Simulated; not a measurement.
# CaAl2SiO6 (C2): the host for defect calculations

Aim: the runs on the perfect crystal CaAl2SiO6 (C2) that a defect calculation needs first.

Method: plane-wave PAW DFT, PBEsol; single point of the host's primitive cell on a dense mesh; PAW set soft_1, in the first sound run; inputs show where later runs differ.

## Step 1: Starting point

It takes space group C2 (No. 5, monoclinic). The conventional cell has a = 9.625 Å, b = 8.623 Å, c = 5.278 Å, α = 90.00°, β = 105.94°, γ = 90.00°. Nearest to Ca lie 8 O at 2.37 to 2.53 Å. Nearest to Ca lie 8 O at 2.36 to 2.52 Å. Nearest to Al lie 4 O at 1.73 to 1.78 Å. Nearest to Al lie 6 O at 1.84 to 2.01 Å. Nearest to Al lie 6 O at 1.89 to 2.03 Å. Nearest to Si lie 4 O at 1.62 to 1.65 Å. Farther neighbours and most contacts between anions are not listed.

## Step 2: Primitive cell on a dense mesh

A dense mesh gives the host's converged energy, against which the supercell's sampling is tested.

Input file dense/input.yaml:

```yaml
crystal:
  lattice:
    - [4.8125973616, -4.3113314834, 0.0068615684]
    - [4.8125973616, 4.3113314834, 0.0068615684]
    - [-1.4568410419, 0.0, 5.072811741]
  atoms:
    - { symbol: Ca, position: [0.3118398546, 0.6881601454, 0.0] }
    - { symbol: Ca, position: [0.6880770581, 0.3119229419, 0.5] }
    - { symbol: Al, position: [0.3848771246, 0.1853066669, 0.96238049] }
    - { symbol: Al, position: [0.8146933331, 0.6151228754, 0.03761951] }
    - { symbol: Al, position: [0.9112236237, 0.0887763763, 0.0] }
    - { symbol: Al, position: [0.0898031068, 0.9101968932, 0.5] }
    - { symbol: Si, position: [0.6130533011, 0.8055639368, 0.5329712855] }
    - { symbol: Si, position: [0.1944360632, 0.3869466989, 0.4670287145] }
    - { symbol: O, position: [0.1788532455, 0.0118181965, 0.863368191] }
    - { symbol: O, position: [0.6437688049, 0.1002924557, 0.0750292823] }
    - { symbol: O, position: [0.3732243045, 0.3429620597, 0.7238749401] }
    - { symbol: O, position: [0.9881818035, 0.8211467545, 0.136631809] }
    - { symbol: O, position: [0.8997075443, 0.3562311951, 0.9249707177] }
    - { symbol: O, position: [0.6570379403, 0.6267756955, 0.2761250599] }
    - { symbol: O, position: [0.8049743813, 0.9696755135, 0.6175136141] }
    - { symbol: O, position: [0.3733509694, 0.9048606044, 0.4438349097] }
    - { symbol: O, position: [0.6187650259, 0.6713323669, 0.7643368684] }
    - { symbol: O, position: [0.0303244865, 0.1950256187, 0.3824863859] }
    - { symbol: O, position: [0.0951393956, 0.6266490306, 0.5561650903] }
    - { symbol: O, position: [0.3286676331, 0.3812349741, 0.2356631316] }
basis:
  ecutwfc: 420
  xc_grid: 2
hamiltonian:
  xc: pbesol
  pseudopotentials: { kind: paw, paw: { folder: soft_1 }, xc_functional: pbe }
kpoints:
  mp_grid: { grid: [5, 5, 6] }
scf:
  occupations: { method: fermi_dirac, width: 0.01 }
  max_iter: 80
```

The run is started by

```sh
$ dft run input.yaml --threads 4 --pin off --max-ram 7536MiB --backend cpu --events-out ev --progress --plain --runs-dir out
```

Numbers of over 12 decimals in the logs are rounded to 6 here.

What it wrote:

```text
Engine: dft, aarch64-unknown-linux-gnu
Pseudopotentials: kind: paw
Pseudopotential: Ca, paw, valence charge 10, recommended cutoff 420 eV (normal), soft_1/Ca.paw
Pseudopotential: Al, paw, valence charge 3, recommended cutoff 420 eV (normal), soft_1/Al.paw
Pseudopotential: Si, paw, valence charge 4, recommended cutoff 420 eV (normal), soft_1/Si.paw
Pseudopotential: O, paw, valence charge 6, recommended cutoff 420 eV (normal), soft_1/O.paw
Functional definition: PBEsol
  exchange = pbesol_x
  correlation = pbesol_c
Crystal: 20 atoms, lattice volume = 210.595 Å³
Basis set: ecut = 420 eV, 4125 PW (Γ), exchange–correlation on 90×90×72 points (8 copies of the dense FFT grid, shifted against one another)
Bands: 76, of which v1, the nominal top of the filled ones, is band 56 counted from 1 (55 counted from 0)
Symmetry: 2 space group operations
Space group: C2 (ITA 5), of the structure as read, at distance tolerance 5.9e-5 Å
k-points: 48 of 150 (time reversal used)
Non-local potential: Ca, projectors of the file, l = 0: 3, l = 1: 2, l = 2: 2
Non-local potential: Al, projectors of the file, l = 0: 2, l = 1: 2, l = 2: 1
Non-local potential: Si, projectors of the file, l = 0: 2, l = 1: 2, l = 2: 1
Non-local potential: O, projectors of the file, l = 0: 2, l = 1: 2, l = 2: 1
PAW form: soft (Blöchl's): semilocal exchange-correlation on the pseudo side does not see the compensation charge
PAW frozen core: Ca, regenerated for the run's functional, and the local potential with it (the file was generated under x = pbe(κ = 0.804, μ = 0.219515), c = pbe(β = 0.066725))
PAW frozen core: Al, regenerated for the run's functional, and the local potential with it (the file was generated under x = pbe(κ = 0.804, μ = 0.219515), c = pbe(β = 0.066725))
PAW frozen core: Si, regenerated for the run's functional, and the local potential with it (the file was generated under x = pbe(κ = 0.804, μ = 0.219515), c = pbe(β = 0.066725))
PAW frozen core: O, regenerated for the run's functional, and the local potential with it (the file was generated under x = pbe(κ = 0.804, μ = 0.219515), c = pbe(β = 0.066725))
PAW one-centre angular grid: Ca, 110 points (default); XC on 64 Gauss nodes
PAW one-centre angular grid: Al, 110 points (default); XC on 64 Gauss nodes
PAW one-centre angular grid: Si, 110 points (default); XC on 64 Gauss nodes
PAW one-centre angular grid: O, 110 points (default); XC on 64 Gauss nodes
Initial density: superposition of atomic densities (chi_scale 0.1, normalization cell, long waves kept (reshape's long-wave potential 0.16 eV rms))
Initial wavefunctions: pseudopotential atomic-orbital guess
Functional: x = pbesol(κ = 0.804, μ = 0.123457), c = pbesol(β = 0.046)
SCF iter   1: F=—  HF=-13698.701859 eV  |F-HF|=—  |Δ(HF+E_count)|=         —  Δρ=9.18e-2  dr2=2.63e1  ethr=3.10e-3  ⟨swp⟩=8.1  Hψ=18916  notcnv=0  defer=353
preconditioner: auto → Resta (q_TF=auto, 2.456 Å⁻¹)  ε∞=3.9  [insulator: Δε(μ)=4.457 eV  Ē_g=15.513 eV  σ=0.010 eV  W_gap=1.00  n_scr=46 (ndim 8)  ℏωp=26.6 eV  f_vac=0.000  D(μ)=0.00/eV (n_scr^D=0)  ε∞_Penn≈3.9]
SCF iter   2: F=—  HF=-13691.372742 eV  |F-HF|=—  |Δ(HF+E_count)|=    7.33e0  Δρ=4.08e-2  dr2=4.90e0  ethr=3.10e-3  ⟨swp⟩=3.0  Hψ=7365  notcnv=0  defer=734
SCF iter   3: F=—  HF=-13689.902062 eV  |F-HF|=—  |Δ(HF+E_count)|=    1.47e0  Δρ=1.41e-2  dr2=5.19e-1  ethr=3.10e-3  ⟨swp⟩=4.3  Hψ=9937  notcnv=0  defer=703
SCF iter   4: F=—  HF=-13689.799155 eV  |F-HF|=—  |Δ(HF+E_count)|=   1.03e-1  Δρ=5.28e-3  dr2=4.13e-2  ethr=4.63e-4  ⟨swp⟩=3.8  Hψ=5480  notcnv=0  defer=703
SCF iter   5: F=—  HF=-13689.797979 eV  |F-HF|=—  |Δ(HF+E_count)|=   1.18e-3  Δρ=1.80e-3  dr2=5.63e-3  ethr=3.68e-5  ⟨swp⟩=3.5  Hψ=5890  notcnv=0  defer=173
automatic band count: iteration 5 solves 65 bands in place of 76: the levels show a gap, and the empty bands left out lie too high to hold charge; the band table lists the bands solved (type scf.n_extra_bands for more)
SCF iter   6: F=—  HF=-13689.798153 eV  |F-HF|=—  |Δ(HF+E_count)|=   1.74e-4  Δρ=6.45e-4  dr2=7.35e-4  ethr=5.02e-6  ⟨swp⟩=2.2  Hψ=5048  notcnv=0  defer=173
SCF iter   7: F=—  HF=-13689.798323 eV  |F-HF|=—  |Δ(HF+E_count)|=   1.70e-4  Δρ=1.56e-4  dr2=5.15e-5  ethr=6.56e-7  ⟨swp⟩=2.0  Hψ=4903  notcnv=0  defer=173
SCF iter   8: F=—  HF=-13689.798358 eV  |F-HF|=—  |Δ(HF+E_count)|=   3.52e-5  Δρ=1.05e-4  dr2=1.73e-5  ethr=4.60e-8  ⟨swp⟩=2.0  Hψ=5134  notcnv=0  defer=173
SCF iter   9: F=—  HF=-13689.798355 eV  |F-HF|=—  |Δ(HF+E_count)|=   2.92e-6  Δρ=1.94e-5  dr2=5.55e-7  ethr=1.54e-8  ⟨swp⟩=2.0  Hψ=4933  notcnv=0  defer=173
SCF iter  10: F=-13689.798355 eV  HF=-13689.798355 eV  |F-HF|=6.44e-9  |Δ(HF+E_count)|=   1.80e-7  Δρ=3.98e-6  dr2=3.11e-8  ethr=1.88e-10  ⟨swp⟩=13.9  Hψ=10077  notcnv=0
SCF 1 converged in 10 iterations: F = -13689.798355 eV  dr2 = 3.11e-8
  greatest PAW one-centre occupation: 0.995 electrons in one spin orbital (limit 2), on the Ca atom at site 0 (counted from 0), in its partial waves of l = 0
SCF converged after 10 iterations
Free energy (F): -13689.798355 eV
Harris-Foulkes:  -13689.798355 eV  (|F-HF|=6.44e-9)
Internal energy: -13689.798355 eV  (E = F + TS)
E sigma→0 (E₀):  -13689.798355 eV
Fermi energy:    8.990399 eV
--- Per-component energies (eV) ---
  E_band       = -265.284199
  E_kinetic    = 2754.937505
  E_local      = -5556.326160  (includes V_loc(G=0)·N_el)
  E_nonlocal   = 897.200103
  E_hartree    = 1984.369026
  E_xc         = -1379.268355
  E_vxc        = -1639.264368  (∫ρ·V_xc dr)
  E_paw        = -6400.767611  (= ΣΔE_a)
  E_vpaw       = -690.582495  (= ΣTr[D̂ρ^β])
  E_aug_tail   = 0.009559  (compensation charges beyond the density's cutoff)
  E_ewald      = -5990.753143
  E_core_change = 0.800722  (= ΣΔE_core)
  E_smearing   = -0.000000  (= −TS)
  E_closure    = 0.000000  (closes the sum)
  Σ components = -13689.798355   (vs F -13689.798355, Δ=0.00e0)
```

The job ended after 42 s (4 threads of Arm Neoverse N1, shared host; peak memory 0.93 GiB).

## Step 3: Self-consistent run

This step: plane-wave PAW DFT, PBEsol; single point of the defect-free supercell, a test of its k-points; PAW set soft_1.

System of this step: CaAl2SiO6 (C2). The cell holds 80 atoms: 8 Ca, 16 Al, 8 Si and 48 O. Cell: a = 10.110 Å, b = 9.623 Å, c = 12.923 Å, α = 50.7°, β = 62.5°, γ = 81.8°.

Input file pristine.sampling/input.yaml:

```yaml
crystal:
  lattice:
    - [-1.4568410419, 8.6226629668, 5.072811741]
    - [8.1683536812, 0.0, 5.0865348778]
    - [9.6251947232, 8.6226629668, 0.0137231368]
  atoms:
    - { symbol: Ca, position: [0.3440800727, 0.6559199273, 0.3440800727] }
    - { symbol: Ca, position: [0.3440800727, 0.6559199273, 0.8440800727] }
    - { symbol: Ca, position: [0.8440800727, 0.1559199273, 0.3440800727] }
    - { symbol: Ca, position: [0.8440800727, 0.1559199273, 0.8440800727] }
    - { symbol: Ca, position: [0.405961471, 0.094038529, 0.405961471] }
    - { symbol: Ca, position: [0.405961471, 0.094038529, 0.905961471] }
    - { symbol: Ca, position: [0.905961471, 0.594038529, 0.405961471] }
    - { symbol: Ca, position: [0.905961471, 0.594038529, 0.905961471] }
    - { symbol: Al, position: [0.2887516827, 0.6736288073, 0.1114630884] }
    - { symbol: Al, position: [0.2887516827, 0.6736288073, 0.6114630884] }
    - { symbol: Al, position: [0.7887516827, 0.1736288073, 0.1114630884] }
    - { symbol: Al, position: [0.7887516827, 0.1736288073, 0.6114630884] }
    - { symbol: Al, position: [0.1114630884, 0.9261564215, 0.2887516827] }
    - { symbol: Al, position: [0.1114630884, 0.9261564215, 0.7887516827] }
    - { symbol: Al, position: [0.6114630884, 0.4261564215, 0.2887516827] }
    - { symbol: Al, position: [0.6114630884, 0.4261564215, 0.7887516827] }
    - { symbol: Al, position: [0.0443881882, 0.9556118118, 0.0443881882] }
    - { symbol: Al, position: [0.0443881882, 0.9556118118, 0.5443881882] }
    - { symbol: Al, position: [0.5443881882, 0.4556118118, 0.0443881882] }
    - { symbol: Al, position: [0.5443881882, 0.4556118118, 0.5443881882] }
    - { symbol: Al, position: [0.2050984466, 0.2949015534, 0.2050984466] }
    - { symbol: Al, position: [0.2050984466, 0.2949015534, 0.7050984466] }
    - { symbol: Al, position: [0.7050984466, 0.7949015534, 0.2050984466] }
    - { symbol: Al, position: [0.7050984466, 0.7949015534, 0.7050984466] }
    - { symbol: Si, position: [0.4599589922, 0.0730122933, 0.1362963257] }
    - { symbol: Si, position: [0.4599589922, 0.0730122933, 0.6362963257] }
    - { symbol: Si, position: [0.9599589922, 0.5730122933, 0.1362963257] }
    - { symbol: Si, position: [0.9599589922, 0.5730122933, 0.6362963257] }
    - { symbol: Si, position: [0.1362963257, 0.3307323888, 0.4599589922] }
    - { symbol: Si, position: [0.1362963257, 0.3307323888, 0.9599589922] }
    - { symbol: Si, position: [0.6362963257, 0.8307323888, 0.4599589922] }
    - { symbol: Si, position: [0.6362963257, 0.8307323888, 0.9599589922] }
    - { symbol: O, position: [0.3422574727, 0.5211107183, 0.0742250028] }
    - { symbol: O, position: [0.3422574727, 0.5211107183, 0.5742250028] }
    - { symbol: O, position: [0.8422574727, 0.0211107183, 0.0742250028] }
    - { symbol: O, position: [0.8422574727, 0.0211107183, 0.5742250028] }
    - { symbol: O, position: [0.2156302387, 0.8593990436, 0.0126315867] }
    - { symbol: O, position: [0.2156302387, 0.8593990436, 0.5126315867] }
    - { symbol: O, position: [0.7156302387, 0.3593990436, 0.0126315867] }
    - { symbol: O, position: [0.7156302387, 0.3593990436, 0.5126315867] }
    - { symbol: O, position: [0.1753253178, 0.5485496223, 0.3095435598] }
    - { symbol: O, position: [0.1753253178, 0.5485496223, 0.8095435598] }
    - { symbol: O, position: [0.6753253178, 0.0485496223, 0.3095435598] }
    - { symbol: O, position: [0.6753253178, 0.0485496223, 0.8095435598] }
    - { symbol: O, position: [0.0742250028, 0.0624068063, 0.3422574727] }
    - { symbol: O, position: [0.0742250028, 0.0624068063, 0.8422574727] }
    - { symbol: O, position: [0.5742250028, 0.5624068063, 0.3422574727] }
    - { symbol: O, position: [0.5742250028, 0.5624068063, 0.8422574727] }
    - { symbol: O, position: [0.0126315867, 0.912339131, 0.2156302387] }
    - { symbol: O, position: [0.0126315867, 0.912339131, 0.7156302387] }
    - { symbol: O, position: [0.5126315867, 0.412339131, 0.2156302387] }
    - { symbol: O, position: [0.5126315867, 0.412339131, 0.7156302387] }
    - { symbol: O, position: [0.3095435598, 0.9665815001, 0.1753253178] }
    - { symbol: O, position: [0.3095435598, 0.9665815001, 0.6753253178] }
    - { symbol: O, position: [0.8095435598, 0.4665815001, 0.1753253178] }
    - { symbol: O, position: [0.8095435598, 0.4665815001, 0.6753253178] }
    - { symbol: O, position: [0.4062696164, 0.2112439977, 0.1760809497] }
    - { symbol: O, position: [0.4062696164, 0.2112439977, 0.6760809497] }
    - { symbol: O, position: [0.9062696164, 0.7112439977, 0.1760809497] }
    - { symbol: O, position: [0.9062696164, 0.7112439977, 0.6760809497] }
    - { symbol: O, position: [0.0352419702, 0.4085929395, 0.2305128474] }
    - { symbol: O, position: [0.0352419702, 0.4085929395, 0.7305128474] }
    - { symbol: O, position: [0.5352419702, 0.9085929395, 0.2305128474] }
    - { symbol: O, position: [0.5352419702, 0.9085929395, 0.7305128474] }
    - { symbol: O, position: [0.0727859213, 0.6915509471, 0.4534977492] }
    - { symbol: O, position: [0.0727859213, 0.6915509471, 0.9534977492] }
    - { symbol: O, position: [0.5727859213, 0.1915509471, 0.4534977492] }
    - { symbol: O, position: [0.5727859213, 0.1915509471, 0.9534977492] }
    - { symbol: O, position: [0.1760809497, 0.2064054362, 0.4062696164] }
    - { symbol: O, position: [0.1760809497, 0.2064054362, 0.9062696164] }
    - { symbol: O, position: [0.6760809497, 0.7064054362, 0.4062696164] }
    - { symbol: O, position: [0.6760809497, 0.7064054362, 0.9062696164] }
    - { symbol: O, position: [0.2305128474, 0.325652243, 0.0352419702] }
    - { symbol: O, position: [0.2305128474, 0.325652243, 0.5352419702] }
    - { symbol: O, position: [0.7305128474, 0.825652243, 0.0352419702] }
    - { symbol: O, position: [0.7305128474, 0.825652243, 0.5352419702] }
    - { symbol: O, position: [0.4534977492, 0.7821653824, 0.0727859213] }
    - { symbol: O, position: [0.4534977492, 0.7821653824, 0.5727859213] }
    - { symbol: O, position: [0.9534977492, 0.2821653824, 0.0727859213] }
    - { symbol: O, position: [0.9534977492, 0.2821653824, 0.5727859213] }
basis:
  ecutwfc: 420
  xc_grid: 2
hamiltonian:
  xc: pbesol
  pseudopotentials: { kind: paw, paw: { folder: soft_1 }, xc_functional: pbe }
kpoints:
  mp_grid: { grid: [1, 1, 1], shift: [0.25, 0.25, 0.25] }
scf:
  occupations: { method: fermi_dirac, width: 0.01 }
  max_iter: 80
```

What it wrote:

```text
[...]
Crystal: 80 atoms, lattice volume = 842.379 Å³
Basis set: ecut = 420 eV, 16435 PW (Γ), exchange–correlation on 144×144×180 points (8 copies of the dense FFT grid, shifted against one another)
Bands: 304, of which v1, the nominal top of the filled ones, is band 224 counted from 1 (223 counted from 0)
Symmetry: 4 space group operations
k-points: 1
[...]
SCF iter   1: F=—  HF=-54794.805699 eV  |F-HF|=—  |Δ(HF+E_count)|=         —  Δρ=9.18e-2  dr2=1.04e2  ethr=3.10e-3  ⟨swp⟩=7.0  Hψ=1447  notcnv=0  defer=53
[...]
SCF iter  10: F=-54759.168042 eV  HF=-54759.168042 eV  |F-HF|=2.14e-8  |Δ(HF+E_count)|=   7.54e-7  Δρ=3.70e-6  dr2=1.05e-7  ethr=1.88e-10  ⟨swp⟩=13.0  Hψ=970  notcnv=0
SCF 1 converged in 10 iterations: F = -54759.168042 eV  dr2 = 1.05e-7
[...]
SCF converged after 10 iterations
Free energy (F): -54759.168042 eV
[...]
Internal energy: -54759.168042 eV  (E = F + TS)
E sigma→0 (E₀):  -54759.168042 eV
Fermi energy:    9.158110 eV
[...]
```

The job ended after 27 s (4 threads; peak memory 1.6 GiB; 100 s of CPU time).

Numbers from this step:

```
energy over dense mesh : 3.17e-4 eV/atom
```

[end of part 1 of 3]

[Logs are printed without paths, hosts, clocks, repeated set-up lines and the standing remarks that a program may print on its own settings, such as how far it seeks lower states.]

[Hosts, paths, dates, database ids (printed as entryN), source tags and the programs' standing remarks are cut or masked in the printed files.]

[Runs of the host that timed out are not shown.]

[For some hosts the program warned that the k-mesh of the response run may be too coarse for force constants and the static dielectric constant; such warnings are not always shown.]
